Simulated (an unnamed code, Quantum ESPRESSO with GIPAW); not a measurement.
## HCl: NMR parameters from first principles

What would the 35Cl NMR spectrum of HCl look like, and which site gives which line?

Main program and level: Quantum ESPRESSO with GIPAW 8.0dev (patched build); DFT, PBE, plane-wave PAW (pslibrary 1.0.0 recipes), scalar-relativistic, GIPAW; a patched development version of the program.

## Step 1: Set-up

The structure is orthorhombic, space group Imm2 (No. 44). Conventional cell: a = 4.251 Å, b = 5.748 Å, c = 4.344 Å, α = 90.00°, β = 90.00°, γ = 90.00°. Cl has 1 H at 1.29 Å nearest. Nearest to H lie 1 Cl at 1.29 Å. Farther neighbours and most contacts between anions are not listed.

The cell is a computed entry of the Materials Project; it need not be the form that is stable at ambient conditions.

This structure had its atoms relaxed beforehand (DFT, PBE, plane-wave PAW, default files (PAW set soft_2), scalar-relativistic, the unnamed code), starting from the database entry, since shieldings follow bond lengths closely.

## Step 2: The SCF step

GIPAW is a response on top of the ground state, so the wavefunctions come first. Their errors pass straight into the induced current, hence the tight threshold. No empty states are asked for: the response is solved without them. The mesh has a spacing of 0.42 Å⁻¹ at most. The PAW files were made with ld1.x from the pslibrary 1.0.0 recipes, with GIPAW reconstruction switched on.

The input, scf.in:

```
&control
  calculation = 'scf'
  prefix = 'x'
  outdir = './tmp/'
  pseudo_dir = './'
/
&system
  ibrav = 0
  nat = 2
  ntyp = 2
  ecutwfc = 55
  ecutrho = 330
  nbnd = 4
/
&electrons
  conv_thr = 1.0d-10
  mixing_beta = 0.7
  electron_maxstep = 100
/
ATOMIC_SPECIES
  Cl 35.450 Cl.pbe-n-kjpaw_psl.1.0.0-gipaw.UPF
  H 1.008 H.pbe-kjpaw_psl.1.0.0-gipaw.UPF
CELL_PARAMETERS angstrom
  -2.12536900 2.87418100 2.17190400
  2.12536900 -2.87418100 2.17190400
  2.12536900 2.87418100 -2.17190400
ATOMIC_POSITIONS crystal
  Cl 0.98250500 0.98250500 0.00000000
  H 0.68549500 0.68549500 -0.00000000
K_POINTS automatic
  5 5 5 0 0 0
```

The run is started by

```console
> mpirun -np 2 pw.x -nk 2 -in scf.in > scf.out
```

What it wrote:

```text
using ibrav=0 with symmetry is DISCOURAGED, use correct ibrav instead

     bravais-lattice index     =            0
     lattice parameter (alat)  =       7.9042  a.u.
     unit-cell volume          =     358.1341 (a.u.)^3
     number of atoms/cell      =            2
     number of atomic types    =            2
     number of electrons       =         8.00
     number of Kohn-Sham states=            4
     kinetic-energy cutoff     =      55.0000  Ry
     charge density cutoff     =     330.0000  Ry
     scf convergence threshold =      1.0E-10
     mixing beta               =       0.7000
     number of iterations used =            8  plain     mixing
     Exchange-correlation= SLA-PW-PBX-PBC
                           (   1   4   3   4   0   0   0)
[...]
Cl                7.00    35.45000     Cl( 1.00)
     H                 1.00     1.00800     H ( 1.00)

      4 Sym. Ops. (no inversion) found
[...]
number of k points=    27
[...]
Dense  grid:    36231 G-vectors     FFT dimensions: (  45,  45,  45)

     Smooth grid:    19697 G-vectors     FFT dimensions: (  40,  40,  40)

     Check: negative core charge=   -0.000001

     Initial potential from superposition of free atoms

     starting charge       8.0000, renormalised to       8.0000
     Starting wfcs are    5 randomized atomic wfcs

     Self-consistent Calculation

     iteration #  1     ecut=    55.00 Ry     beta= 0.70
     Davidson diagonalization with overlap
     ethr =  1.00E-02,  avg # of iterations =  2.0

     Threshold (ethr) on eigenvalues was too large:
     Diagonalizing with lowered threshold

     Davidson diagonalization with overlap
     ethr =  5.17E-04,  avg # of iterations =  2.2

     total energy              =     -80.55576386 Ry
     estimated scf accuracy    <       0.04188475 Ry

     iteration #  2     ecut=    55.00 Ry     beta= 0.70
     Davidson diagonalization with overlap
     ethr =  5.24E-04,  avg # of iterations =  2.0

     total energy              =     -80.56253471 Ry
     estimated scf accuracy    <       0.00522438 Ry

     iteration #  3     ecut=    55.00 Ry     beta= 0.70
[...]
total energy              =     -80.56328610 Ry
     estimated scf accuracy    <       0.00025587 Ry

[...]
total energy              =     -80.56331263 Ry
[...]
iteration #  9     ecut=    55.00 Ry     beta= 0.70
     Davidson diagonalization with overlap
     ethr =  1.01E-10,  avg # of iterations =  1.4

     total energy              =     -80.56331263 Ry
     estimated scf accuracy    <          7.5E-10 Ry

     iteration # 10     ecut=    55.00 Ry     beta= 0.70
     Davidson diagonalization with overlap
     ethr =  9.36E-12,  avg # of iterations =  2.6

     End of self-consistent calculation
     [one-electron energies left out]

!    total energy              =     -80.56331263 Ry
     total all-electron energy =      -924.231891 Ry
     estimated scf accuracy    <          2.7E-11 Ry

     The total energy is the sum of the following terms:
     one-electron contribution =     -12.51660813 Ry
     hartree contribution      =       8.66958218 Ry
     xc contribution           =     -11.46773023 Ry
     ewald contribution        =     -19.80690677 Ry
     one-center paw contrib.   =     -45.44164967 Ry

     convergence has been achieved in  10 iterations
[...]
JOB DONE.
```

It converged in 10 cycles to an estimated accuracy of 3e-11 Ry, on 27 irreducible k-points.

## Step 3: GIPAW: job nmr

The job finds the current that a weak uniform field induces (applied as a long wave, q_gipaw) and the field that this current makes at each nucleus. On atoms with p or d valence electrons much of the paramagnetic part arises close to the nucleus, where the PAW partial waves rebuild the true states. pawproj makes the reconstruction use the PAW data sets' own projectors.

The input, nmr.in:

```
&inputgipaw
  job = 'nmr'
  prefix = 'x'
  tmp_dir = './tmp/'
  restart_mode = 'from_scratch'
  verbosity = 'low'
  q_gipaw = 0.01
  spline_ps = .true.
  conv_threshold = 1.0d-14
  use_nmr_macroscopic_shape = .true.
  pawproj(1) = .true.
  pawproj(2) = .true.
/
```

The run is started by

```console
> mpirun -np 2 gipaw.x -in nmr.in > nmr.out
```

What it wrote:

```text
[banner, memory and clock lines left out]
[a note of our patched build left out]

     Parallelizing q-star over 1 images

     IMPORTANT: XC functional enforced from input :
     Exchange-correlation= PBE
                           (   1   4   3   4   0   0   0)
     Any further DFT definition will be discarded
     Please, verify this is what you really want

     Check: negative core charge=   -0.000001
[...]
projs nearly linearly dependent: l=0  n1,n2= 1, 2  s=  0.99968852
[...]
alpha_pv=     27.4504 eV

     spline_ps is .false., expect some extrapolation errors

     q-space interpolation up to    66.00 Rydberg

     GIPAW job: nmr
     NMR macroscopic correction: yes
             0.6667          0.0000          0.0000
             0.0000          0.6667          0.0000
             0.0000          0.0000          0.6667
[...]
Computing the magnetic susceptibility     isolve=0    ethr=  0.1000E-13
     Starting from scratch
     k-point #    1 of    27      pool #  1
[...]
End of magnetic susceptibility calculation

     f-sum rule (1st term):
            -8.6074          0.0000          0.0000
            -0.0000         -8.6078          0.0000
             0.0000          0.0000         -8.6529

     f-sum rule (2nd term):
            -0.1571          0.0000          0.0000
            -0.0000         -0.1566          0.0000
             0.0000          0.0000         -0.1114

     f-sum rule (should be    -8.7642):
            -8.7644          0.0000          0.0000
            -0.0000         -8.7645          0.0000
             0.0000          0.0000         -8.7644

[... susceptibilities left out ...]
     Contributions to the NMR chemical shifts: -------------------------------

     Macroscopic shape contribution in ppm:                    6.44
             6.3982         -0.0000          0.0000
            -0.0000          6.3915          0.0000
             0.0000          0.0000          6.5222

     Core contribution in ppm:

     Atom  1  Cl  pos: ( -0.000000  0.000000  1.020340)  core sigma:        1050.85
     Atom  2  H   pos: (  0.000000 -0.000000  0.711893)  core sigma:           0.00

     Bare contribution in ppm:

     Atom  1  Cl  pos: ( -0.000000  0.000000  1.020340)  bare sigma:          79.09
[...]
Atom  2  H   pos: (  0.000000 -0.000000  0.711893)  bare sigma:          24.27
[...]
Diamagnetic contribution in ppm:

     Atom  1  Cl  pos: ( -0.000000  0.000000  1.020340)  dia sigma:          -8.23
[...]
Atom  2  H   pos: (  0.000000 -0.000000  0.711893)  dia sigma:           0.95
[...]
Paramagnetic contribution in ppm:

     Atom  1  Cl  pos: ( -0.000000  0.000000  1.020340)  para sigma:        -399.54
[...]
Atom  2  H   pos: (  0.000000 -0.000000  0.711893)  para sigma:           0.00
[...]
Paramagnetic US occ-occ contribution in ppm:

     Atom  1  Cl  pos: ( -0.000000  0.000000  1.020340)  para_oo sigma:          -0.24
[...]
Atom  2  H   pos: (  0.000000 -0.000000  0.711893)  para_oo sigma:           0.00
[...]
Paramagnetic US L_R Q_R contribution in ppm:

     Atom  1  Cl  pos: ( -0.000000  0.000000  1.020340)  para_lq sigma:         162.88
[...]
Atom  2  H   pos: (  0.000000 -0.000000  0.711893)  para_lq sigma:           0.00
[...]
Total NMR chemical shifts in ppm: ---------------------------------------
     (adopting the Simpson convention for anisotropy and asymmetry)-----------

     Atom  1  Cl  pos: ( -0.000000  0.000000  1.020340)  Total sigma:         891.24
           784.3034          0.0000          0.0000
            -0.0000        790.3680         -0.0000
             0.0000         -0.0000       1099.0581

     Cl      1    anisotropy:    311.72    eta:    0.0292
[...]
Atom  2  H   pos: (  0.000000 -0.000000  0.711893)  Total sigma:          31.66
            25.7816          0.0000         -0.0000
            -0.0000         26.3394          0.0000
            -0.0000          0.0000         42.8446

     H       2    anisotropy:     16.78    eta:    0.0499
[...]
```

The f-sum rule is met to 3.0e-4 of 8.8 (0.003 %). Converged shieldings require that this miss be small, but a small miss does not prove them.

From the symmetric part of each tensor, with principal values σ11 ≤ σ22 ≤ σ33: σ_iso is their mean, the span is σ33 − σ11 and the skew 3(σ_iso − σ22)/span. (gipaw.x prints an anisotropy in another convention.)

```tsv
site	atom no.	atoms in cell	σ_iso (ppm)	span (ppm)	skew
Cl	1	1	884.8	314.6	0.96
H	2	1	25.22	16.94	0.93
```

The printed totals hold a macroscopic shape term of 6.4 ppm, which is taken off the shieldings here and below (some reference lines add a sphere's term back, as they say). It is the term of a spherical sample, from the valence susceptibility, a rough estimate, since the susceptibility converges slowly and lacks part of the PAW terms. Differences within the crystal don't depend on it, but shieldings of different compounds can't be compared to better than a few ppm without it.

In this run the largest span is that of Cl (site symmetry mm2), with principal values 777.9, 784.0 and 1092.5 ppm. On Cl the most shielded direction lies along its short bond to H: a field along the bond can't mix the bonding orbital with those across it, so the paramagnetic term is smallest there. On H the most shielded direction lies along its short bond to Cl.

## Step 4: Quadrupolar couplings

35Cl and 2H have a quadrupole moment, which couples to the field gradient and broadens the lines. The gradient is a property of the ground-state density and needs no response; it is taken from a second code that counts the whole PAW charge. C_Q = eQV_zz/h, with Q = -0.08112 barn for 35Cl, 0.00285783 barn for 2H.

This step: DFT, PBE, plane-wave PAW, default files (PAW set soft_2), scalar-relativistic, field gradients (unnamed code), on the same atoms.

The input, input.yaml:

```yaml
crystal:
  lattice:
    - [-2.125369, 2.874181, 2.171904]
    - [2.125369, -2.874181, 2.171904]
    - [2.125369, 2.874181, -2.171904]
  atoms:
    - { symbol: Cl, position: [0.9825049972, 0.9825049972, 0.0] }
    - { symbol: H, position: [0.6854950028, 0.6854950028, 0.0] }
kpoints:
  mp_grid: { grid: [6, 6, 6] }
scf:
  occupations: { method: fixed }
hamiltonian:
  xc: pbe
output:
  forces: false
  stress: false
  efg: { quadrupole_moments_barn: { Cl: -0.08112, H: 0.00285783 } }
```

The run is started by

```console
> dft run input.yaml --threads 2 --pin off --max-ram 4096MiB --backend cpu --events-out ev --progress --plain --runs-dir out
```

What it wrote:

```text
[... set-up, SCF cycles and energies left out ...]
--- PAW observables at the nuclei: V_zz in 10²¹ V/m², potentials from the cell's mean, atoms counted from 1 ---
  atom   1  Cl V_zz =   +33.761561   η = 0.0156   by run symmetry: allowed   C_q = -66.2224 MHz
  atom   2  H  V_zz =    +2.609354   η = 0.0017   by run symmetry: allowed   C_q = +0.1803 MHz
[the lines on potentials at the nuclei are left out]
```

Wall time 0.98 s (2 threads); peak memory 0.28 GiB; 1.7 s of CPU time.

gipaw.x (job efg) gives them too; on PAW files it lacks the augmentation charge of neighbouring atoms. V_zz in 10²¹ V/m²:

```tsv
site	unnamed code	gipaw.x	η_Q, first	η_Q, second
Cl	33.762	33.420	0.02	0.02
H	2.609	1.551	0.00	0.02
```

Among gradients over 0.05 the ratio is farthest from one on H, by 41 %; the first column is used below.

The coupling of 35Cl on Cl (spin 3/2, C_Q -66.22 MHz) is strong: ν_Q = 3C_Q/[2I(2I−1)] reaches 84 % of the Zeeman splitting at 9.4 T. Second-order theory fails there; such lines are recorded static at high field, or by NQR.

## Step 5: NMR parameters by site

A shielding is counted from the bare nucleus and a shift from a reference compound, with the opposite sign. Here the reference is a mean over several measured solids, with the slope held at one.

Shifts follow from reference lines fitted to measured solids with this functional and these files. 35Cl: δ = (917.1 − σ), zero at aqueous Cl-, fitted to 4 measured values, from CuCl, KCl, LiCl and NaCl, with a scatter of 4.1 ppm r.m.s., on σ without the shape term. Kinds of site that fitted badly were split off after the misses were seen, so the scatter is that of the points kept.

Covalently bonded atoms count as neighbours within 1.18 times the sum of their radii. Otherwise a cation's neighbours lie within 1.2 times its shortest bond (1.3 for large cations, each anion's radius taken off where they differ), and an anion's are the cations that count it.

```tsv
site	atom no.	atoms in cell	surroundings	bonds (Å)	δ_iso (ppm)	C_Q (MHz)	η_Q
Cl	1	1	bound to H	1.290	32.3	-66.2	0.02
H	2	1	bound to Cl	1.290	-	0.180	0.00
```

## Step 6: Result

Each row names what was changed: the structure as given shows what the relaxation did; another file of one element tests how much hangs on the way the file is built; another cutoff tests the basis; another functional shows how far the paramagnetic term hangs on the exchange-correlation form.

Changes of σ_iso (ppm) against the run above (PBE, cutoffs 55 and 330 Ry, mesh 5×5×5).

```tsv
run	f-sum miss	Cl	H
structure as given	2.0e-4	+7.4	+0.28
file Cl.pbe-nl-kjpaw	0.0027	+1.3	-0.21
cutoffs 45 and 270 Ry (coarse on purpose)	3.0e-4	+0.1	-0.06
cutoffs 35 and 230 Ry (coarse on purpose)	0.0011	-0.1	-0.22
LDA	3.0e-4	-0.6	-0.80
```

The largest move is +7.4 ppm, on Cl, from structure as given.

## Step 7: Summary of results

| Property | Result |
| --- | --- |
| 35Cl shift | 32.3 ppm |
| 35Cl size of C_Q | 66.22 MHz |
| 1H shielding without shape term | 25.22 ppm |
| 2H size of C_Q | 0.180 MHz |

What this shows: 35Cl has one site (bound to H), with isotropic shift 32.3 ppm and C_Q -66.22 MHz. A finer mesh and a higher cutoff were not carried through on these files. The run with cutoffs 35 and 230 Ry is off by 0.15 ppm on Cl, and by 0.22 ppm at most. The largest change with the functional is 0.8 ppm in absolute shielding; part of that drops out once each functional has its own reference line. Hydrogen's values are less sure: spans of ¹H carry errors of some ppm on PAW files, the bulk susceptibility matters on its narrow scale, and it is treated as a fixed classical nucleus at 0 K. This build of gipaw.x prints that it is not audited and that its numbers are no references by themselves. It also reports spline_ps as false although the input sets it; why was not traced.

[Banner, clock, file and message-heading lines were taken out of the pw.x and gipaw.x logs.]

[Logs are printed without paths, hosts, clocks, repeated set-up lines and the standing remarks that a program may print on its own settings, such as how far it seeks lower states.]

[Hosts, paths, dates, database ids (printed as entryN), source tags and the programs' standing remarks are cut or masked in the printed files.]

[Where no reference line passes its bar on scatter, no shift is given, so a measured shift of this compound may stand uncompared.]
